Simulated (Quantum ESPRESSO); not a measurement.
# Bands by layer and vacuum level of monolayer T-PbI2, part 2 of 2

Wanted: the bands by layer, the work function or ionisation potential, and valence spectra of monolayer T-PbI2.

Quantum ESPRESSO 7.5; DFT, PBEsol, plane waves, ultrasoft GBRV pseudopotentials, scalar-relativistic (the session's first sound run).

So far. Step 2 (The crystal that the slab is cut from): At this level the gap is 2.12 eV on the k-mesh of the self-consistent run, which can miss the band edges.

**7. With spin–orbit coupling: self-consistent run**

This step: DFT, PBEsol, plane waves, norm-conserving PseudoDojo pseudopotentials, with spin-orbit coupling (Quantum ESPRESSO 7.5).

Spin–orbit coupling splits and shifts levels of heavy atoms, so the bands are solved again with spinors.

The input, scf.in:

```
&control
  calculation = 'scf'
  prefix = 'pes'
  outdir = './tmp'
  pseudo_dir = './pp'
  tprnfor = .true.
/
&system
  ibrav = 0
  nat = 3
  ntyp = 2
  ecutwfc = 70.0
  ecutrho = 280.0
  occupations = 'smearing'
  nbnd = 46
  smearing = 'fd'
  degauss = 0.00147
  noncolin = .true.
  lspinorb = .true.
/
&electrons
  conv_thr = 1.8e-08
  mixing_beta = 0.3
  electron_maxstep = 120
  mixing_mode = 'local-TF'
/
ATOMIC_SPECIES
I 126.9045 I.upf
Pb 207.2000 Pb.upf
CELL_PARAMETERS angstrom
 4.554999710 0.000000000 0.000000000
 -2.277499860 3.944743630 0.000000000
 0.000000000 0.000000000 18.697809220
ATOMIC_POSITIONS crystal
I 0.333333330 0.666666670 0.598584380
Pb 0.000000000 0.000000000 0.500000000
I 0.666666670 0.333333330 0.401415620
K_POINTS automatic
6 6 1 0 0 0
```

The run is started by

```console
$ OMP_NUM_THREADS=1 mpirun -n 4 pw.x -nk 4 -in scf.in > scf.out
```

Wall time 3.4 min (4 MPI ranks of Arm Neoverse N1, shared host).

Numbers from this step:

- free energy: -2615.1537 eV
- Fermi energy: -1.663 eV
- gap on the k-mesh: 1.728 eV

**8. With spin–orbit coupling: planar potential**

The input, pp.in:

```
&inputpp
  prefix = 'pes'
  outdir = './tmp'
  filplot = 'v.dat'
  plot_num = 11
/
```

The input, average.in:

```
1
v.dat
1.0
400
3
3.779
```

The run is started by

```console
$ OMP_NUM_THREADS=1 pp.x -in pp.in > pp.out
$ OMP_NUM_THREADS=1 average.x < average.in > average.out
```

Run time: 2.3 s. Hardware: 1 MPI rank.

This step gave:

```
ionisation potential, upper face                                    : 6.195 eV
upper vacuum level less the lowest empty level (Kohn–Sham affinity) : 4.468 eV
ionisation potential, lower face                                    : 6.195 eV
```

From the valence-band maximum. Table of planar mean, electrostatic potential by z:

```
z (Å)  planar mean, electrostatic potential (eV)
  0.0                                       6.20
  0.5                                       6.20
  1.0                                       6.20
  1.5                                       6.20
  2.0                                       6.20
  2.5                                       6.20
  3.0                                       6.20
  3.5                                       6.19
  4.0                                       6.19
  4.5                                       6.19
  5.0                                       6.17
  5.5                                       6.08
  6.0                                       5.68
  6.5                                       3.97
  7.0                                      -1.49
  7.5                                      -6.09
  8.0                                      -2.92
  8.5                                     -0.387
  9.0                                      -3.97
  9.5                                      -5.25
 10.0                                      -1.45
 10.5                                      -1.09
 11.0                                      -5.62
 11.5                                      -4.06
 12.0                                       2.34
 12.5                                       5.27
 13.0                                       5.99
 13.5                                       6.15
 14.0                                       6.18
 14.5                                       6.19
 15.0                                       6.19
 15.5                                       6.20
 16.0                                       6.20
 16.5                                       6.20
 17.0                                       6.20
 17.5                                       6.20
 18.0                                       6.20
 18.5                                       6.20
```

**9. With spin–orbit coupling**

The bands are solved at chosen points on the fixed potential.

The input, bands.in:

```
&control
  calculation = 'bands'
  prefix = 'pes'
  outdir = './tmp'
  pseudo_dir = './pp'
  verbosity = 'high'
/
&system
  ibrav = 0
  nat = 3
  ntyp = 2
  ecutwfc = 70.0
  ecutrho = 280.0
  occupations = 'smearing'
  nbnd = 46
  smearing = 'fd'
  degauss = 0.00147
  noncolin = .true.
  lspinorb = .true.
/
&electrons
  conv_thr = 1.8e-08
  mixing_beta = 0.3
  electron_maxstep = 120
  mixing_mode = 'local-TF'
  diago_full_acc = .true.
/
ATOMIC_SPECIES
I 126.9045 I.upf
Pb 207.2000 Pb.upf
CELL_PARAMETERS angstrom
 4.554999710 0.000000000 0.000000000
 -2.277499860 3.944743630 0.000000000
 0.000000000 0.000000000 18.697809220
ATOMIC_POSITIONS crystal
I 0.333333330 0.666666670 0.598584380
Pb 0.000000000 0.000000000 0.500000000
I 0.666666670 0.333333330 0.401415620
K_POINTS crystal
61
 0.33333333 0.33333333 0.00000000 1
 0.31666667 0.31666667 0.00000000 1
 0.30000000 0.30000000 0.00000000 1
 0.28333333 0.28333333 0.00000000 1
 0.26666667 0.26666667 0.00000000 1
 0.25000000 0.25000000 0.00000000 1
 ! [... 53 more points ...]
 0.34166667 0.31666667 0.00000000 1
 0.33333333 0.33333333 0.00000000 1
```

The run is started by

```console
$ OMP_NUM_THREADS=1 mpirun -n 4 pw.x -nk 4 -in bands.in > bands.out
```

It took 17 min on 4 MPI ranks.

Numbers from this step:

```
gap on the path              : 1.722 eV
least direct gap on the path : 1.996 eV
valence top on path          : 0.006 eV
```

The electronic bands at the labelled points (eV, zero at the valence-band maximum; v1 is the highest filled band, c1 the lowest empty one):

```
  point     v4     v3     v2     v1    c1    c2
      K  -0.99  -0.99  -0.15  -0.15  3.26  3.26
halfway  -0.72  -0.72  -0.05  -0.05  2.75  2.75
      Γ  -0.39  -0.39  -0.27  -0.27  1.73  1.73
halfway  -0.58  -0.58  -0.10  -0.10  2.51  2.51
      M  -0.63  -0.63  -0.47  -0.47  2.76  2.76
halfway  -0.81  -0.81  -0.26  -0.26  3.09  3.09
      K  -0.99  -0.99  -0.15  -0.15  3.26  3.26
```

On this path the gap is indirect, 1.72 eV, with the valence top between K and Γ and the conduction bottom at Γ. The least direct gap is 2.00 eV.

**10. Outcome**

```
ionisation potential          : 6.34 eV
electron affinity (Kohn–Sham) : 3.92 eV
```

What this shows: The valence top of monolayer T-PbI2 lies 6.34 eV below the vacuum and the lowest empty level 3.92 eV without spin–orbit coupling (6.20 and 4.47 eV with it). The gap on the path is indirect, from a point between K and Γ to Γ; with spin–orbit coupling it is indirect, from a point between K and Γ to Γ, 1.72 eV. The scalar-relativistic gap is 0.33 eV wider than in the crystal as given, the usual direction, since the bands that disperse along the stacking narrow in few sheets; relaxation of the sheet may add to it. Where the k-mesh misses a band edge that the path finds, ionisation potential and affinity are moved to the path's edges (step: bands potential). The affinity uses the Kohn–Sham gap, which is too small, so the true affinity is lower and the true ionisation potential usually higher.

[Logs are printed without paths, hosts, clocks, repeated set-up lines and the standing remarks that a program may print on its own settings, such as how far it seeks lower states.]

[Hosts, paths, dates, database ids (printed as entryN), source tags and the programs' standing remarks are cut or masked in the printed files.]

[Maps of the electrostatic potential energy from the unnamed code leave out the sawtooth potential of an applied field or a dipole correction, so their vacuum need not be flat; work functions include it.]
